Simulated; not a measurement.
# Do the potentials matter for GW? CdF2 (Fm-3m) at Γ

Aim: G0W0 levels of CdF2 (Fm-3m) at Γ with PAW set soft_1, hard PAW, norm-conserving and all-electron data.

Method: G0W0 on PBE, plane waves, several kinds of atomic data.

## 1. Set-up

The structure is cubic, space group Fm-3m (No. 225). The conventional cell has a = 5.388 Å, b = 5.388 Å, c = 5.388 Å, α = 90.00°, β = 90.00°, γ = 90.00°. Nearest to Cd lie 8 F at 2.33 Å. F has 4 Cd at 2.33 Å nearest. Farther neighbours and most contacts between anions are not listed.

Structure file:

```cif
data_structure
_symmetry_space_group_name_H-M 'Fm-3m'
_symmetry_Int_Tables_number 225
_cell_length_a 5.3880
_cell_length_b 5.3880
_cell_length_c 5.3880
_cell_angle_alpha 90.000
_cell_angle_beta 90.000
_cell_angle_gamma 90.000
_cell_volume 156.42
loop_
_atom_site_label
_atom_site_type_symbol
_atom_site_symmetry_multiplicity
_atom_site_Wyckoff_symbol
_atom_site_fract_x
_atom_site_fract_y
_atom_site_fract_z
_atom_site_occupancy
Cd1 Cd 4 a 0.00000 0.00000 0.00000 1
F1 F 8 c 0.25000 0.75000 0.75000 1
```

The cell and positions come from the Crystallography Open Database and are kept as given unless a step says otherwise.

## 2. PAW set soft_1 data

G0W0 replaces the xc potential by the self-energy, built once from these orbitals. Only a window of levels is corrected, while the sums run over the empty bands that the input names. This step takes PAW set soft_1 files.

This step: G0W0 on PBE, plane waves, PAW; PAW set soft_1.

Contents of input.yaml:

```yaml
crystal:
  lattice:
    - [0.0, 2.694, 2.694]
    - [2.694, 0.0, 2.694]
    - [2.694, 2.694, 0.0]
  atoms:
    - { symbol: Cd, position: [0.0, 0.0, 0.0] }
    - { symbol: F, position: [0.25, 0.25, 0.25] }
    - { symbol: F, position: [0.75, 0.75, 0.75] }
kpoints:
  mp_grid: { grid: [4, 4, 4] }
hamiltonian:
  xc: pbe
  pseudopotentials: { kind: paw, paw: { folder: soft_1 } }
scf:
  occupations: { method: fixed }
gw:
  n_empty_bands: 163
  ecut_chi: 150.0
  qp_bands: [v6, c3]
  qp_kpoints: [[0, 0, 0]]
  screening: { model: contour_deformation }
```

The run is started by

```
$ dft run input.yaml --threads 2 --pin off --max-ram 92160MiB --backend cuda --events-out ev --progress --plain --runs-dir out --devices 1 --max-vram 13GiB
```

Numbers of over 12 decimals in the logs are rounded to 6 here.

What it wrote:

```text
GPUs: using 1 of 1 available (devices: 1).
Engine: dft, x86_64-unknown-linux-gnu
Pseudopotentials: kind: paw
Pseudopotential: Cd, paw, valence charge 20, recommended cutoff 420 eV (normal), soft_1/Cd.paw
Pseudopotential: F, paw, valence charge 7, recommended cutoff 420 eV (normal), soft_1/F.paw
Functional definition: PBE
  parameter kappa = 0.804
  parameter beta = 0.066725
  exchange = pbe_x(kappa = kappa, mu = beta*pi^2/3)
  correlation = pbe_c(beta = beta)
device memory: the entry about to start is reckoned to put 0.6 GiB on a device that reports 30.8 GiB free (of which the cap on the GPU budget leaves the run 13.0 GiB)
GPU FFT provider: cuFFT
GPU libraries: cuBLAS 13.8.2, cuFFT 12.4.0, cuSOLVER 12.3.4
Crystal: 3 atoms, lattice volume = 39.104 Å³
Basis set: ecut = 420 eV, 749 PW (Γ)
Bands: 21, of which v1, the nominal top of the filled ones, is band 17 counted from 1 (16 counted from 0)
Symmetry: 48 space group operations
Space group: Fm-3m (ITA 225), of the structure as read, at distance tolerance 3.4e-5 Å
k-points: 8 of 64
Non-local potential: Cd, projectors of the file, l = 0: 3, l = 1: 2, l = 2: 2, l = 3: 1
Non-local potential: F, projectors of the file, l = 0: 2, l = 1: 2, l = 2: 1
PAW form: soft (Blöchl's): semilocal exchange-correlation on the pseudo side does not see the compensation charge
PAW one-centre angular grid: Cd, 590 points (default); XC on 64 Gauss nodes
PAW one-centre angular grid: F, 110 points (default); XC on 64 Gauss nodes
Initial density: superposition of atomic densities (chi_scale 0.1, normalization cell, long waves kept (reshape's long-wave potential 0.00 eV rms))
Initial wavefunctions: pseudopotential atomic-orbital guess
GPU buffer pool allocated for 19683 grid points (all kernels)
GPU transforms: local potential and band sums: pruned to the plane-wave sphere, on 25×25×25
Functional: x = pbe(κ = 0.804, μ = 0.219515), c = pbe(β = 0.066725)
SCF iter   1: F=—  HF=-9877.389666 eV  |F-HF|=—  |Δ(HF+E_count)|=         —  Δρ=2.13e-1  dr2=1.54e1  ethr=3.10e-3  ⟨swp⟩=4.6  Hψ=633  notcnv=0  defer=13
preconditioner: auto → none  [insulator: Δε(μ)=0.256 eV  Ē_g=17.330 eV  n_scr=14 (ndim 8)  ℏωp=30.3 eV  f_vac=0.099  ε∞_Penn≈4.1]
SCF iter   2: F=—  HF=-9873.492635 eV  |F-HF|=—  |Δ(HF+E_count)|=    3.90e0  Δρ=1.33e-1  dr2=4.25e0  ethr=3.10e-3  ⟨swp⟩=3.9  Hψ=462  notcnv=0  defer=14
SCF iter   3: F=—  HF=-9872.202805 eV  |F-HF|=—  |Δ(HF+E_count)|=    1.29e0  Δρ=2.06e-2  dr2=7.76e-2  ethr=3.10e-3  ⟨swp⟩=3.0  Hψ=368  notcnv=0
SCF iter   4: F=—  HF=-9872.208910 eV  |F-HF|=—  |Δ(HF+E_count)|=   6.10e-3  Δρ=6.02e-3  dr2=4.63e-3  ethr=2.28e-4  ⟨swp⟩=3.0  Hψ=377  notcnv=0  defer=14
SCF iter   5: F=—  HF=-9872.212595 eV  |F-HF|=—  |Δ(HF+E_count)|=   3.69e-3  Δρ=5.49e-4  dr2=8.09e-5  ethr=1.36e-5  ⟨swp⟩=2.0  Hψ=314  notcnv=0  defer=14
SCF iter   6: F=—  HF=-9872.212683 eV  |F-HF|=—  |Δ(HF+E_count)|=   8.76e-5  Δρ=3.35e-4  dr2=3.30e-5  ethr=2.38e-7  ⟨swp⟩=2.0  Hψ=322  notcnv=0  defer=12
SCF iter   7: F=—  HF=-9872.212673 eV  |F-HF|=—  |Δ(HF+E_count)|=   9.55e-6  Δρ=7.34e-5  dr2=1.62e-6  ethr=9.71e-8  ⟨swp⟩=2.9  Hψ=273  notcnv=0  defer=7
SCF iter   8: F=-9872.212673 eV  HF=-9872.212673 eV  |F-HF|=1.82e-8  |Δ(HF+E_count)|=   4.33e-7  Δρ=9.32e-6  dr2=2.69e-8  ethr=2.94e-10  ⟨swp⟩=3.4  Hψ=694  notcnv=0
SCF 1 converged in 8 iterations: F = -9872.212673 eV  dr2 = 2.69e-8
[...]
device memory: the entry about to start is reckoned to put 0.8 GiB on a device that reports 30.5 GiB free (of which the cap on the GPU budget leaves the run 13.0 GiB)
NSCF: frozen V_eff on 8 k-points
[...]
device memory: the entry about to start is reckoned to put 1.6 GiB on a device that reports 30.5 GiB free (of which the cap on the GPU budget leaves the run 13.0 GiB)
NSCF: frozen V_eff on 8 k-points
G₀W₀ screening: q 1/8
[... further progress lines ...]
device memory: the entry about to start is reckoned to put 0.3 GiB on a device that reports 29.4 GiB free (of which the cap on the GPU budget leaves the run 13.0 GiB)
NSCF: frozen V_eff on 1 k-points
SCF converged after 8 iterations
Free energy (F): -9872.212673 eV
Harris-Foulkes:  -9872.212673 eV  (|F-HF|=1.82e-8)
Internal energy: -9872.212673 eV  (E = F + TS)
E sigma→0 (E₀):  -9872.212673 eV
Fermi energy:    6.431628 eV
--- Per-component energies (eV) ---
  E_band       = -481.002097
  E_kinetic    = 836.259227
  E_local      = -4266.763216  (includes V_loc(G=0)·N_el)
  E_nonlocal   = 298.647391
  E_hartree    = 1875.737767
  E_xc         = -309.689869
  E_vxc        = -392.430423  (∫ρ·V_xc dr)
  E_paw        = -4512.549349  (= ΣΔE_a)
  E_vpaw       = -708.200914  (= ΣTr[D̂ρ^β])
  E_aug_tail   = 0.002009  (compensation charges beyond the density's cutoff)
  E_ewald      = -3793.856633
  E_smearing   = -0.000000  (= −TS)
  E_closure    = 0.000000  (closes the sum)
  Σ components = -9872.212673   (vs F -9872.212673, Δ=0.00e0)
--- Band table (eV; the first three rows and the last of 8) ---
  k-point 0: bands = [... 13 lower, 5.4544, 5.9344, 5.9344, 5.9344, 9.5295, 19.1347, 19.1347, 19.1347]
  k-point 1: bands = [... 13 lower, 5.0690, 5.3090, 5.9808, 5.9808, 11.4062, 17.2497, 19.9610, 19.9610]
  k-point 2: bands = [... 13 lower, 4.5919, 4.5919, 6.0363, 6.0363, 13.6274, 15.5940, 20.9386, 20.9386]
  k-point 7: bands = [... 13 lower, 4.9053, 4.9053, 5.8290, 6.4316, 14.5251, 17.9406, 18.1335, 18.1335]
--- G₀W₀: contour deformation, 6 samples at zero and on the imaginary axis and 3 off it, 64 q-points, 163 empty bands' worth ---
  eigenvalues of the whole cell's RPA ε∞ on this k-mesh (on a slab, of 1 + 4πα/V) = 2.7937, 2.7937, 2.7937; static W/v taken at q = 0 is 0.357950
    ik  band        ε_KS         Σx   Σc(E_QP)       V_xc       Z   E_QP_lin       E_QP  E_QP is
     0    12      5.4544   -31.3249     6.0922   -23.7566  0.7477     3.9369     3.9782  root
     0    13      5.4544   -31.3249     6.0922   -23.7566  0.7477     3.9369     3.9782  root
     0    14      5.4544   -31.3249     6.0922   -23.7566  0.7477     3.9369     3.9782  root
     0    15      5.9344   -35.0663     5.7849   -27.6286  0.7723     4.2355     4.2815  root
     0    16      5.9344   -35.0663     5.7849   -27.6286  0.7723     4.2355     4.2815  root
     0    17      5.9344   -35.0663     5.7849   -27.6286  0.7723     4.2355     4.2815  root
     0    18      9.5295    -9.1772    -3.7608   -13.7586  0.8544    10.3549    10.3500  root
     0    19     19.1347    -5.4621    -4.6258   -11.0258  0.8399    20.0792    20.0726  root
     0    20     19.1347    -5.4621    -4.6258   -11.0258  0.8399    20.0792    20.0726  root
```

The job ended after 6.5 s (1 × NVIDIA H100 80GB HBM3 (shared by 6 runs) with 2 threads of AMD EPYC 7R13 (Zen 3), shared host; peak memory 1 GiB).

Reading the cycles: dr2 is the Hartree energy of the density residual (eV), the measure of convergence; HF is the Harris–Foulkes estimate of the energy, which meets the free energy F at convergence.

Numbers from this step:

- bands summed: 180
- RPA ε∞ on this mesh (eigenvalues): 2.794, 2.794, 2.794
- plane waves in the screening matrix: 169
- q-points in the mesh: 64
- least direct G0W0 gap on the computed points: 6.069 eV

## 3. Hard PAW data

This step: G0W0 on PBE, plane waves, PAW.

Changes to input.yaml since step 2:

```diff
@@ -13,3 +13,3 @@
   xc: pbe
-  pseudopotentials: { kind: paw, paw: { folder: soft_1 } }
+  pseudopotentials: { kind: paw, source: dft }
 scf:
```

What it wrote:

```text
GPUs: using 1 of 1 available (devices: 1).
[...]
GPU FFT provider: cuFFT
GPU libraries: cuBLAS 13.8.2, cuFFT 12.4.0, cuSOLVER 12.3.4
Crystal: 3 atoms, lattice volume = 39.104 Å³
Basis set: ecut = 1050 eV, 2975 PW (Γ)
Bands: 21, of which v1, the nominal top of the filled ones, is band 17 counted from 1 (16 counted from 0)
[... 1 set-up line left out ...]
[...]
k-points: 8 of 64
[...]
GPU buffer pool allocated for 91125 grid points (all kernels)
[...]
SCF iter   1: F=—  HF=-9879.063252 eV  |F-HF|=—  |Δ(HF+E_count)|=         —  Δρ=2.26e-1  dr2=1.65e1  ethr=3.10e-3  ⟨swp⟩=4.0  Hψ=584  notcnv=0  defer=9
[...]
SCF iter   8: F=-9873.605832 eV  HF=-9873.605832 eV  |F-HF|=4.02e-9  |Δ(HF+E_count)|=   7.86e-8  Δρ=5.17e-6  dr2=5.74e-9  ethr=2.94e-10  ⟨swp⟩=4.0  Hψ=535  notcnv=0
SCF 1 converged in 8 iterations: F = -9873.605832 eV  dr2 = 5.74e-9
[...]
NSCF: frozen V_eff on 8 k-points
[...]
G₀W₀ screening: q 1/8
[... further progress lines ...]
[...]
SCF converged after 8 iterations
Free energy (F): -9873.605832 eV
[...]
Internal energy: -9873.605832 eV  (E = F + TS)
E sigma→0 (E₀):  -9873.605832 eV
Fermi energy:    6.361217 eV
[...]
--- Band table (eV; the first three rows and the last of 8) ---
  k-point 0: bands = [... 13 lower, 5.3841, 5.8614, 5.8614, 5.8614, 9.4556, 19.0705, 19.0705, 19.0705]
  k-point 1: bands = [... 13 lower, 4.9986, 5.2369, 5.9086, 5.9086, 11.3331, 17.1809, 19.8983, 19.8983]
  k-point 2: bands = [... 13 lower, 4.5219, 4.5219, 5.9646, 5.9646, 13.5561, 15.5208, 20.8775, 20.8775]
  k-point 7: bands = [... 13 lower, 4.8344, 4.8344, 5.7580, 6.3612, 14.4550, 17.8685, 18.0629, 18.0629]
[...]
0    12      5.3841   -31.3237     6.0613   -23.7499  0.7475     3.8279     3.8716  root
     0    13      5.3841   -31.3237     6.0613   -23.7499  0.7475     3.8279     3.8716  root
     0    14      5.3841   -31.3237     6.0613   -23.7499  0.7475     3.8279     3.8716  root
     0    15      5.8614   -35.0382     5.7190   -27.5978  0.7717     4.0894     4.1401  root
     0    16      5.8614   -35.0382     5.7190   -27.5978  0.7717     4.0894     4.1401  root
     0    17      5.8614   -35.0382     5.7190   -27.5978  0.7717     4.0894     4.1401  root
     0    18      9.4556    -9.1271    -3.7805   -13.6992  0.8544    10.2518    10.2473  root
     0    19     19.0705    -5.4955    -4.6532   -11.0692  0.8399    19.9973    19.9910  root
     0    20     19.0705    -5.4955    -4.6532   -11.0692  0.8399    19.9973    19.9910  root
```

The job ended after 6.9 s (1 × NVIDIA H100 80GB HBM3 (shared by 6 runs) with 2 threads; peak memory 1.1 GiB; 7.6 s of CPU time).

Numbers from this step:

| Property | Result |
| --- | --- |
| bands summed | 180 |
| RPA ε∞ on this mesh (eigenvalues) | 2.797, 2.797, 2.797 |
| plane waves in the screening matrix | 169 |
| q-points in the mesh | 64 |
| least direct G0W0 gap on the computed points | 6.107 eV |

## 4. Norm-conserving data

This step: G0W0 on PBE, plane waves, norm-conserving pseudopotentials.

Changes to input.yaml since step 3:

```diff
@@ -13,3 +13,3 @@
   xc: pbe
-  pseudopotentials: { kind: paw, source: dft }
+  pseudopotentials: { kind: nc }
 scf:
```

What it wrote:

```text
GPUs: using 1 of 1 available (devices: 1).
[...]
GPU FFT provider: cuFFT
GPU libraries: cuBLAS 13.8.2, cuFFT 12.4.0, cuSOLVER 12.3.4
Crystal: 3 atoms, lattice volume = 39.104 Å³
Basis set: ecut = 1320 eV, 4279 PW (Γ)
Bands: 21, of which v1, the nominal top of the filled ones, is band 17 counted from 1 (16 counted from 0)
[... 1 set-up line left out ...]
[...]
k-points: 8 of 64
[...]
0    15      6.0241   -35.0363     5.7353   -27.5879  0.7717     4.2608     4.3110  root
     0    16      6.0241   -35.0363     5.7353   -27.5879  0.7717     4.2608     4.3110  root
     0    17      6.0241   -35.0363     5.7353   -27.5879  0.7717     4.2608     4.3110  root
     0    18      9.6181    -9.1207    -3.7826   -13.6962  0.8543    10.4156    10.4111  root
     0    19     19.2318    -5.4683    -4.6552   -11.0503  0.8399    20.1650    20.1585  root
     0    20     19.2318    -5.4683    -4.6552   -11.0503  0.8399    20.1650    20.1585  root
[key lines of the parts left out:]
SCF converged after 8 iterations
Free energy (F): -6135.364015 eV
Fermi energy:    6.526921 eV
```

Run time: 6.7 s. Hardware: 1 × NVIDIA H100 80GB HBM3 (shared by 6 runs) with 2 threads; peak memory 1.1 GiB; 8.2 s of CPU time.

Numbers from this step:

| Property | Result |
| --- | --- |
| bands summed | 180 |
| RPA ε∞ on this mesh (eigenvalues) | 2.797, 2.797, 2.797 |
| plane waves in the screening matrix | 169 |
| least direct G0W0 gap on the computed points | 6.100 eV |

## 5. All-electron data

This step: G0W0 on PBE, plane waves, all-electron datasets made for the crystal.

Changes to input.yaml since step 4:

```diff
@@ -13,3 +13,3 @@
   xc: pbe
-  pseudopotentials: { kind: nc }
+  pseudopotentials: { kind: all_electron }
 scf:
```

What it wrote:

```text
GPUs: using 1 of 1 available (devices: 1).
[...]
GPU FFT provider: cuFFT
GPU libraries: cuBLAS 13.8.2, cuFFT 12.4.0, cuSOLVER 12.3.4
Crystal: 3 atoms, lattice volume = 39.104 Å³
Basis set: ecut = 2805 eV, 13323 PW (Γ), exchange–correlation on 144×144×144 points (8 copies of the dense FFT grid, shifted against one another)
Bands: 40, of which v1, the nominal top of the filled ones, is band 33 counted from 1 (32 counted from 0)
[...]
0    31      9.2360   -35.0224     5.7131   -27.5910  0.7718     7.4688     7.5177  root
     0    32      9.2360   -35.0224     5.7131   -27.5910  0.7718     7.4688     7.5177  root
     0    33      9.2360   -35.0224     5.7131   -27.5910  0.7718     7.4688     7.5177  root
     0    34     12.8312    -9.1346    -3.7796   -13.7080  0.8544    13.6295    13.6250  root
     0    35     22.4445    -5.4915    -4.6562   -11.0718  0.8399    23.3786    23.3686  root
     0    36     22.4445    -5.4915    -4.6562   -11.0718  0.8399    23.3786    23.3686  root
[key lines of the parts left out:]
SCF converged after 9 iterations
Free energy (F): -157673.970631 eV
Fermi energy:    9.736669 eV
```

Elapsed: 23 s, on 1 × NVIDIA H100 80GB HBM3 (shared by 6 runs) with 2 threads; peak memory 1.9 GiB; 29 s of CPU time.

This step gave:

* bands summed: 196
* RPA ε∞ on this mesh (eigenvalues): 2.797, 2.797, 2.797
* plane waves in the screening matrix: 169
* least direct G0W0 gap on the computed points: 6.107 eV

## 6. The levels at Γ

PBE levels at Γ, in eV from the top filled level at Γ, which need not be the valence top:

```tsv
band	PAW set soft_1	hard PAW	norm-conserving	all-electron
v6	-0.480	-0.477	-0.472	-0.476
v5	-0.480	-0.477	-0.472	-0.476
v4	-0.480	-0.477	-0.472	-0.476
v3	0.000	0.000	0.000	0.000
v2	0.000	0.000	0.000	0.000
v1	0.000	0.000	0.000	0.000
c1	3.595	3.594	3.594	3.595
c2	13.200	13.209	13.208	13.209
c3	13.200	13.209	13.208	13.209
```

G0W0 levels at Γ, in eV from the top filled level at Γ, which need not be the valence top:

```tsv
band	PAW set soft_1	hard PAW	norm-conserving	all-electron
v6	-0.303	-0.269	-0.260	-0.264
v5	-0.303	-0.269	-0.260	-0.264
v4	-0.303	-0.269	-0.260	-0.264
v3	0.000	0.000	0.000	0.000
v2	0.000	0.000	0.000	0.000
v1	0.000	0.000	0.000	0.000
c1	6.068	6.107	6.100	6.107
c2	15.791	15.851	15.848	15.851
c3	15.791	15.851	15.848	15.851
```

Times are wall times on 1 × NVIDIA H100 80GB HBM3 (shared by 6 runs) with 2 threads of AMD EPYC 7R13 (Zen 3), shared host, good to a factor of about two.

```tsv
data	cutoff (eV)	plane waves	electrons	time	host memory (GiB)
PAW set soft_1	420	749	34.0	6.5 s	1.0
hard PAW	1050	2975	34.0	6.9 s	1.1
norm-conserving	1320	4279	34.0	6.7 s	1.1
all-electron	2805	13323	66.0	23 s	1.9
```

## 7. Summary of results

| Property | Result |
| --- | --- |
| PAW set soft_1 | direct gap at Γ 6.07 eV (start 3.60 eV) |
| hard PAW | direct gap at Γ 6.11 eV (start 3.59 eV) |
| norm-conserving | direct gap at Γ 6.10 eV (start 3.59 eV) |
| all-electron | direct gap at Γ 6.11 eV (start 3.60 eV) |
| settings | 4×4×4 mesh, 163 empty bands, screening to 150 eV |

What this shows: Against the all-electron run, the direct G0W0 gap at Γ differs by −0.04 eV (PAW set soft_1), −0.0001 eV (hard PAW) and −0.01 eV (norm-conserving), and the starting gap by −0.0001, −0.001 and −0.001 eV. The largest difference in any level is −0.06 eV, for c2 on PAW set soft_1 data. All runs share mesh, empty bands and screening cutoff, which are modest; harder data converge more slowly in bands, so part of the differences is basis error. A d shell, filled or nearly so, lies near the gap. One-shot GW converges very slowly in bands there, not always from below, and on a semilocal start the gap tends to come out low; starts rich in exact exchange can overshoot instead. The many-body steps are scalar-relativistic: spin-orbit coupling is not in them.

[Paths, hosts, dates, memory and timing lines, banners, echoed tables and standing remarks are left out of the program output.]

[Logs are printed without paths, hosts, clocks, repeated set-up lines and the standing remarks that a program may print on its own settings, such as how far it seeks lower states.]

[Runs of the session that timed out or met a known fault of the program may be left out.]

[Cells called generated may have been cut or substituted from an entry of the Crystallography Open Database or the Materials Project.]

[Hosts, paths, dates, database ids (printed as entryN), source tags and the programs' standing remarks are cut or masked in the printed files.]
